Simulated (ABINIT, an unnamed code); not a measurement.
# TlBr (Pm-3m): Bethe-Salpeter spectra with ABINIT, part 3 of 3

Wanted: excitons and ε₂ of TlBr (Pm-3m), with cost.

ABINIT 10.8.3.22 (patched build) and the unnamed code; PBE and many-body steps on it, plane waves. Known limits of the many-body steps: not at the basis limit; exchange with frozen shells missing; no spin-orbit coupling; coarse k mesh; bindings not settled in the k mesh.

So far. Step 9 (Dielectric constant by perturbation theory): The field response gives a mean ε∞ of 6.04, which the model screening below takes as its input. Step 11 (Empty states on the mesh, 4×4×4 mesh, 24 bands): On this mesh the gap is 2.385 eV.

## Step 12: Denser, shifted k mesh (4×4×4)

This step: Bethe-Salpeter equation on PBE with a scissors shift, plane waves, norm-conserving pseudopotentials.

Input file run.abi:

```
acell 3*1.0 Angstrom
rprim 
  3.980000000000 0.000000000000 0.000000000000
  0.000000000000 3.980000000000 0.000000000000
  0.000000000000 0.000000000000 3.980000000000
ntypat 2
znucl 81 35
natom 2
typat 1 2
xred 
  0.000000000000 0.000000000000 0.000000000000
  0.500000000000 0.500000000000 0.500000000000
pp_dirpath "pseudos"
pseudos "Tl.upf, Br.upf"
ecut 27
ngkpt 4 4 4
nshiftk 1
shiftk 0.11 0.21 0.31
kptopt 3
chksymbreak 0
istwfk *1
occopt 1
irdwfk 1
optdriver 99
bs_calctype 1
mbpt_sciss 0.407 eV
bs_loband 7
nband 13
bs_exchange_term 1
bs_coulomb_term 21
bs_coupling 0
bs_algorithm 2
bs_freq_mesh 0 9 0.05 eV
zcut 0.15 eV
ecuteps 3
ecutwfn 13.5
inclvkb 2
mdf_epsinf 6.04
irdden 1
bs_haydock_niter 300
bs_haydock_tol -0.02 0
indata_prefix "in"
outdata_prefix "out"
tmpdata_prefix "tmp"
```

Command:

```bash
$ abinit run.abi > log
```

Numbers of over 12 decimals in the logs are rounded to 6 here.

Output:

```text
.Version 10.8.3.22 of ABINIT. v10.8.2 released Aug 2026.

 Symmetries : space group Pm -3 m (#221); Bravais cP (primitive cubic)
[... echo of the input left out ...]
== DATASET  1 ==================================================================
-   mpi_nproc: 1, omp_nthreads: -1 (-1 if OMP is not activated)

--- !DatasetInfo
iteration_state: {dtset: 1, }
dimensions: {natom: 2, nkpt: 64, mband: 13, nsppol: 1, nspinor: 1, nspden: 1, mpw: 1016, }
cutoff_energies: {ecut:  13.5, pawecutdg:  -1.0, }
[...]
0.0500   5.6932   0.0039   5.3059   0.0028   5.9544   0.0046
   0.1000   5.6951   0.0077   5.3073   0.0057   5.9567   0.0092
[...]
0.4000   5.7340   0.0317   5.3358   0.0231   6.0027   0.0376
   0.4500   5.7451   0.0359   5.3440   0.0262   6.0160   0.0427

== END DATASET(S) ==============================================================
================================================================================

 -outvars: echo values of variables after computation  --------
           etotal      0.0000000000E+00
            nband          13
             nkpt          64
          spgroup         221
 [... the other variables as echoed above ...]

 Calculation completed.
```

This step gave:

| Quantity | Value |
| --- | --- |
| direct gap of the transition levels | 2.799 eV |
| transitions in the window | 768 |
| Coulomb term of one mesh cell | 0.4255 eV |

The ε₂ has structure finer than the step of the table below, so its rows give means over 0.5 eV, whole bins alone (the curve runs from 0 to 9 eV). Peaks (eV: height): BSE 2.40: 3.57, 4.40: 11.9; no electron-hole interaction 2.80: 2.85, 5.15: 12.3; Kohn-Sham, no shift 2.40: 2.87, 4.75: 12.3.

Mean over the three Cartesian directions of q; broadening 0.15 eV; transition window only. Limits: finite bands, cutoff and mesh; exchange with frozen shells missing; no spin-orbit coupling; coarse k mesh; exciton not shown settled in the k mesh. ε₂ against photon energy; means over each step:

```
photon energy (eV)     BSE  no electron-hole interaction  Kohn-Sham, no shift
               0.5  0.0484                        0.0295               0.0407
               1.0   0.113                        0.0652               0.0938
               1.5   0.235                         0.119                0.192
               2.0   0.773                         0.234                0.629
               2.5    2.58                         0.943                 2.03
               3.0    3.78                          1.92                 2.51
               3.5    5.77                          2.91                 3.97
               4.0    9.81                          4.43                 7.29
               4.5    11.6                          7.90                 10.9
               5.0    9.59                          11.5                 11.5
               5.5    5.82                          11.0                 7.76
               6.0    4.78                          7.20                 5.82
               6.5    3.53                          5.42                 4.33
               7.0    2.94                          4.33                 3.82
               7.5    2.53                          3.71                 3.19
               8.0    1.54                          2.93                 1.88
               8.5    1.28                          1.77                 1.62
```

## Step 13: Empty states on the mesh, 4×4×4 mesh, 24 bands

This step: DFT, PBE, plane waves, norm-conserving pseudopotentials.

run.abi: that of step 12 with these lines changed.

```diff
@@ -20,23 +20,10 @@
 chksymbreak 0
+iscf -2
+irdden 1
 istwfk *1
-occopt 1
-irdwfk 1
-optdriver 99
-bs_calctype 1
-mbpt_sciss 0.407 eV
-bs_loband 7
-nband 13
-bs_exchange_term 1
-bs_coulomb_term 21
-bs_coupling 0
-bs_algorithm 2
-bs_freq_mesh 0 9 0.05 eV
-zcut 0.15 eV
-ecuteps 3
-ecutwfn 13.5
-inclvkb 2
-mdf_epsinf 6.04
-irdden 1
-bs_haydock_niter 300
-bs_haydock_tol -0.02 0
+nband 24
+nbdbuf 4
+tolwfr 1e-09
+nstep 60
+prtvol 0
 indata_prefix "in"
```

Command:

```bash
$ abinit run.abi > log
```

Output:

```text
.Version 10.8.3.22 of ABINIT. v10.8.2 released Aug 2026.

 Symmetries : space group Pm -3 m (#221); Bravais cP (primitive cubic)
[... echo of the input left out ...]
== DATASET  1 ==================================================================
-   mpi_nproc: 1, omp_nthreads: -1 (-1 if OMP is not activated)

--- !DatasetInfo
iteration_state: {dtset: 1, }
dimensions: {natom: 2, nkpt: 64, mband: 24, nsppol: 1, nspinor: 1, nspden: 1, mpw: 2871, }
cutoff_energies: {ecut:  27.0, pawecutdg:  -1.0, }
[...]
-0.42345   -0.29047   -0.29027   -0.28430   -0.28425   -0.28417   -0.09324    0.03014
   0.03316    0.03960    0.31350    0.32377    0.33422    0.35640    0.37085    0.50892
   0.56107    0.56489    0.58703    0.61836    0.63786    0.65875    0.69655    0.71637
 prteigrs : prtvol=0 or 1, do not print more k-points.

== END DATASET(S) ==============================================================
================================================================================

 -outvars: echo values of variables after computation  --------
            nband          24
             nkpt          64
          spgroup         221
 [... the other variables as echoed above ...]

 Calculation completed.
```

Numbers from this step:

| Property | Result |
| --- | --- |
| gap | 2.385 eV |
| k of the valence top | 0.0275, -0.4475, 0.0775 |
| k of the conduction bottom | -0.4725, 0.0525, 0.0775 |
| least direct gap | 2.392 eV |
| k points computed | 64 |
| lowest point of the top converged band, above the valence top | 14.22 eV |

On this mesh the gap is 2.385 eV.

## Step 14: Denser, shifted k mesh (4×4×4)

This step: Bethe-Salpeter equation on PBE with a scissors shift, plane waves, norm-conserving pseudopotentials.

run.abi: that of step 13 with these lines changed.

```diff
@@ -20,10 +20,23 @@
 chksymbreak 0
-iscf -2
+istwfk *1
+occopt 1
+irdwfk 1
+optdriver 99
+bs_calctype 1
+mbpt_sciss 0.407 eV
+bs_loband 7
+nband 13
+bs_exchange_term 1
+bs_coulomb_term 21
+bs_coupling 0
+bs_algorithm 2
+bs_freq_mesh 0 9 0.05 eV
+zcut 0.15 eV
+ecuteps 3
+ecutwfn 13.5
+inclvkb 2
+mdf_epsinf 6.04
 irdden 1
-istwfk *1
-nband 24
-nbdbuf 4
-tolwfr 1e-09
-nstep 60
-prtvol 0
+bs_haydock_niter 300
+bs_haydock_tol -0.02 0
 indata_prefix "in"
```

Command:

```bash
$ abinit run.abi > log
```

Output:

```text
.Version 10.8.3.22 of ABINIT. v10.8.2 released Aug 2026.

 Symmetries : space group Pm -3 m (#221); Bravais cP (primitive cubic)
[... echo of the input left out ...]
== DATASET  1 ==================================================================
-   mpi_nproc: 1, omp_nthreads: -1 (-1 if OMP is not activated)

--- !DatasetInfo
iteration_state: {dtset: 1, }
dimensions: {natom: 2, nkpt: 64, mband: 13, nsppol: 1, nspinor: 1, nspden: 1, mpw: 1016, }
cutoff_energies: {ecut:  13.5, pawecutdg:  -1.0, }
[...]
0.0500   5.6932   0.0039   5.3059   0.0028   5.9544   0.0046
   0.1000   5.6951   0.0077   5.3073   0.0057   5.9567   0.0092
[...]
0.4000   5.7340   0.0317   5.3358   0.0231   6.0027   0.0376
   0.4500   5.7451   0.0359   5.3440   0.0262   6.0160   0.0427

== END DATASET(S) ==============================================================
================================================================================

 -outvars: echo values of variables after computation  --------
           etotal      0.0000000000E+00
            nband          13
             nkpt          64
          spgroup         221
 [... the other variables as echoed above ...]

 Calculation completed.
```

Numbers from this step:

```
direct gap of the transition levels : 2.799 eV
transitions in the window           : 768
Coulomb term of one mesh cell       : 0.4255 eV
```

The ε₂ has structure finer than the step of the table below, so its rows give means over 0.25 eV, whole bins alone (the curve runs from 0 to 9 eV). Peaks (eV: height): BSE 2.400: 3.57, 4.400: 11.9; no electron-hole interaction 2.800: 2.85, 5.150: 12.3; Kohn-Sham, no shift 2.400: 2.87, 4.750: 12.3.

Mean over the three Cartesian directions of q; broadening 0.15 eV; transition window only. Limits: finite bands, cutoff and mesh; exchange with frozen shells missing; no spin-orbit coupling; coarse k mesh; exciton not shown settled in the k mesh. ε₂ against photon energy; means over each step:

```
photon energy (eV)     BSE  no electron-hole interaction  Kohn-Sham, no shift
              0.25  0.0232                        0.0143               0.0196
              0.50  0.0480                        0.0293               0.0404
              0.75  0.0763                        0.0457               0.0640
              1.00   0.111                        0.0647               0.0927
              1.25   0.158                        0.0877                0.131
              1.50   0.228                         0.117                0.187
              1.75   0.355                         0.159                0.289
              2.00   0.670                         0.227                0.544
              2.25    1.99                         0.361                 1.62
              2.50    2.94                         0.778                 2.31
              2.75    1.93                          2.27                 1.38
              3.00    3.94                          1.80                 2.59
              3.25    5.16                          1.59                 3.46
              3.50    5.28                          3.16                 3.64
              3.75    8.03                          3.41                 5.61
              4.00    9.93                          4.28                 7.34
              4.25    11.1                          6.29                 8.89
              4.50    11.7                          7.90                 11.1
              4.75    11.3                          9.71                 12.1
              5.00    9.73                          11.7                 11.6
              5.25    7.26                          12.0                 10.1
              5.50    5.54                          11.3                 7.43
              5.75    5.47                          8.98                 6.65
              6.00    4.81                          6.99                 5.85
              6.25    3.81                          6.35                 4.70
              6.50    3.47                          5.54                 4.24
              6.75    3.48                          4.29                 4.40
              7.00    2.84                          4.41                 3.70
              7.25    2.79                          4.13                 3.67
              7.50    2.52                          3.63                 3.18
              7.75    2.06                          3.62                 2.47
              8.00    1.46                          2.90                 1.81
              8.25    1.33                          2.17                 1.70
              8.50    1.32                          1.72                 1.72
              8.75    1.08                          1.74                 1.19
```

## Step 15: Two recursion steps

run.abi: that of step 14 with these lines changed.

```diff
@@ -15,6 +15,6 @@
 ecut 27
-ngkpt 4 4 4
+ngkpt 2 2 2
 nshiftk 1
-shiftk 0.11 0.21 0.31
-kptopt 3
+shiftk 0 0 0
+kptopt 1
 chksymbreak 0
@@ -26,17 +26,15 @@
 mbpt_sciss 0.407 eV
-bs_loband 7
+bs_loband 8
 nband 13
 bs_exchange_term 1
-bs_coulomb_term 21
+bs_coulomb_term 11
 bs_coupling 0
 bs_algorithm 2
-bs_freq_mesh 0 9 0.05 eV
+bs_freq_mesh 0 5 0.05 eV
 zcut 0.15 eV
-ecuteps 3
+ecuteps 3.6
 ecutwfn 13.5
 inclvkb 2
-mdf_epsinf 6.04
-irdden 1
-bs_haydock_niter 300
-bs_haydock_tol -0.02 0
+irdscr 1
+bs_haydock_niter 2
 indata_prefix "in"
```

Command:

```bash
$ abinit run.abi > log
```

Output:

```text
.Version 10.8.3.22 of ABINIT. v10.8.2 released Aug 2026.

 Symmetries : space group Pm -3 m (#221); Bravais cP (primitive cubic)
[... echo of the input left out ...]
== DATASET  1 ==================================================================
-   mpi_nproc: 1, omp_nthreads: -1 (-1 if OMP is not activated)

--- !DatasetInfo
iteration_state: {dtset: 1, }
dimensions: {natom: 2, nkpt: 4, mband: 13, nsppol: 1, nspinor: 1, nspden: 1, mpw: 1024, }
cutoff_energies: {ecut:  13.5, pawecutdg:  -1.0, }
electrons: {nelect:   2.00000000E+01, charge:   0.00000000E+00, occopt:   1.00000000E+00, tsmear:   1.00000000E-02, }

 Exciton: Calculation of dielectric properties by solving the Bethe-Salpeter equation
 in frequency domain and reciprocal space on a transitions basis set.
 Based on a program developed by L. Reining, V. Olevano, F. Sottile,
 S. Albrecht, and G. Onida. Incorporated in ABINIT by M. Giantomassi.

.Using double precision arithmetic ; gwpc =  8

[... cell and pseudopotentials left out ...]
--------------------------------------------------------------------------------

 ==== K-mesh for the wavefunctions ====
 Number of points in the irreducible wedge :     4
[... list of points left out ...]
 Together with 48 symmetry operations and time-reversal symmetry
 yields     8 points in the full Brillouin Zone.

 ==== Q-mesh for the screening function ====
 Number of points in the irreducible wedge :     4
[... list of points left out ...]
 Together with 48 symmetry operations and time-reversal symmetry
 yields     8 points in the full Brillouin Zone.

 vcoul_init : cutoff-mode = AUXILIARY_FUNCTION
 q-points for optical limit:   1
     1)      0.000010    0.000020    0.000030
 setmesh: FFT mesh size selected  =    20x   20x   20
[...]
q = (  1.197022  0.000000  0.000000) [r.l.u.]
 q = (  0.000000  1.197022  0.000000) [r.l.u.]
 q = (  0.000000  0.000000  1.197022) [r.l.u.]
 q = (  1.197022  0.000000  0.000000) [r.l.u.]
 q = (  0.000000  1.197022  0.000000) [r.l.u.]
 q = (  0.000000  0.000000  1.197022) [r.l.u.]
 Number of electrons calculated from density =   19.9683; Expected =   20.0000
 average of density, n =  0.046935
 r_s =    1.7198
 omega_plasma =   20.8979 [eV]

. Writing resonant excitonic Hamiltonian on file out_BSR; file size=   0.00 [Gb].
 Writing KS-RPA macroscopic dielectric function without local fields to file: out_RPA_NLF_MDF
 Writing GW-RPA macroscopic dielectric function without local fields to file: out_GW_NLF_MDF
 WARNING: Haydock algorithm did not converge within   2.00E-02 after 2 iterations.
 WARNING: Haydock algorithm did not converge within   2.00E-02 after 2 iterations.
 WARNING: Haydock algorithm did not converge within   2.00E-02 after 2 iterations.
 WARNING: Haydock algorithm did not converge within   2.00E-02 after 2 iterations.
 WARNING: Haydock algorithm did not converge within   2.00E-02 after 2 iterations.
 WARNING: Haydock algorithm did not converge within   2.00E-02 after 2 iterations.
 Writing EXC Macroscopic dielectric function to file: out_EXC_MDF

 Macroscopic dielectric function:
 omega [eV] <KS_RPA_nlf>  <GW_RPA_nlf>  <BSE>
   0.0000  16.0214   0.0000  13.8973   0.0000  23.4455   0.0000
   0.0500  16.0282   0.0420  13.9014   0.0249  23.4539   0.0502
   0.1000  16.0488   0.0843  13.9137   0.0499  23.4790   0.1005
[...]
0.4000  16.4759   0.3624  14.1653   0.2092  23.9825   0.4014
   0.4500  16.6024   0.4163  14.2387   0.2387  24.1253   0.4506

== END DATASET(S) ==============================================================
================================================================================

 -outvars: echo values of variables after computation  --------
           etotal      0.0000000000E+00
            nband          13
             nkpt           4
          spgroup         221
 [... the other variables as echoed above ...]

 Calculation completed.
```

The run ended normally, though the input holds a fault or crude settings.

The fault put into this input: two recursion steps.

## Step 16: The runs together

```
                                   run   mesh  transitions  broadening (eV)  direct gap (eV)  lowest state (eV)  binding (eV)  mesh cell's term (eV)  tallest peak (eV)  height
                              excitons  2×2×2           96             0.15            2.270              2.113         0.157                  0.322               2.10    61.6
            triplet (no exchange term)  2×2×2           96             0.15            2.270              1.953         0.317                  0.322                  -       -
                   beyond Tamm-Dancoff  2×2×2           96             0.15            2.270              2.100         0.170                  0.322               2.10    58.2
RPA with local fields (no direct term)  2×2×2           96             0.15            2.270                  -             -                      -               3.15    53.8
                       model screening  2×2×2           96             0.15            2.270                  -             -                  0.851               1.65    51.1
        denser, shifted k mesh (4×4×4)  4×4×4          768             0.15            2.799                  -             -                  0.426               4.40    11.9
        denser, shifted k mesh (4×4×4)  4×4×4          768             0.15            2.799                  -             -                  0.426               4.40    11.9
```

## Step 17: What came out

```json
{"excitons": "lowest state 2.113 eV (not settled in the k mesh)", "triplet (no exchange term)": "lowest state 1.953 eV (not settled in the k mesh)", "beyond Tamm-Dancoff": "lowest state 2.100 eV (not settled in the k mesh)", "RPA with local fields (no direct term)": "tallest peak 3.1 eV", "model screening": "tallest peak 1.6 eV", "denser, shifted k mesh (4×4×4)": "tallest peak 4.4 eV"}
```

In words: On the 2×2×2 mesh the lowest exciton lies at 2.113 eV, 0.157 eV below the direct gap; one cell of the mesh carries a screened Coulomb term of 0.32 eV, so this binding is not shown settled. Triplet (no exchange term), against «excitons (2×2×2)»: the lowest state moves by −0.160 eV (keys changed: bs_exchange_term and bs_freq_mesh). Triplets are dark. Beyond Tamm-Dancoff, against «excitons (2×2×2)»: the lowest state moves by −0.013 eV (keys changed: bs_coupling and bs_freq_mesh). RPA with local fields (no direct term), against «excitons (2×2×2)»: the tallest peak goes from 2.10 eV to 3.15 eV (keys changed: bs_coulomb_term, bs_algorithm, bs_haydock_niter and bs_haydock_tol). Model screening, against «excitons (2×2×2)»: the tallest peak goes from 2.10 eV to 1.65 eV (keys changed: bs_coulomb_term, bs_algorithm, irdscr, mdf_epsinf, irdden, bs_haydock_niter and bs_haydock_tol). Denser, shifted k mesh (4×4×4), against «model screening (2×2×2)»: the tallest peak goes from 1.65 eV to 4.40 eV (keys changed: ngkpt, shiftk, kptopt, bs_freq_mesh and ecuteps). Denser, shifted k mesh (4×4×4), against «denser, shifted k mesh (4×4×4)»: the tallest peak stays. For «beyond Tamm-Dancoff» the program prints the energy to 0.01 eV alone, so further digits and smaller shifts mean nothing. A rigid shift treats all transitions alike. In the G0W0 table the openings from the upper filled bands to the empty bands at the same k run from +0.38 to +0.84 eV (median +0.66), where the shift is +0.41 eV, so peaks stand off by such differences. Lines within a few meV of each other can be one level split by numerical noise, or distinct levels. Screening is static and electronic alone, and only transitions inside the band window count. The 2×2×2 mesh is coarse for this cell, which bears on the long-range parts of exchange and screening. Where an edge is built on 6p states of lead, bismuth or thallium, scalar-relativistic gaps usually stand too wide, by a few tenths to over one eV. The norm-conserving file of at least one element keeps a d shell over frozen s and p shells of the same row. Exchange with those shells is missing from the self-energy, an error of 0.3 to 0.9 eV in cases checked, whose sign depends on which edge lies on those atoms. The many-body steps are scalar-relativistic: spin-orbit coupling is not in them.

[Paths, hosts, dates, memory and timing lines, banners, echoed tables and standing remarks are left out of the program output.]

[Logs are printed without paths, hosts, clocks, repeated set-up lines and the standing remarks that a program may print on its own settings, such as how far it seeks lower states.]

[Runs of the session that timed out or met a known fault of the program may be left out.]

[Hosts, paths, dates, database ids (printed as entryN), source tags and the programs' standing remarks are cut or masked in the printed files.]

[G0W0 gaps are taken among the corrected bands and points alone; a level outside them can change the order at an edge.]

[Where the unnamed code stands beside ABINIT at settings called matched, ABINIT's density can come from a denser mesh and the files from another edition; pairs whose starting gaps differed by over 0.03 eV were left out, so agreement reads better than it is.]
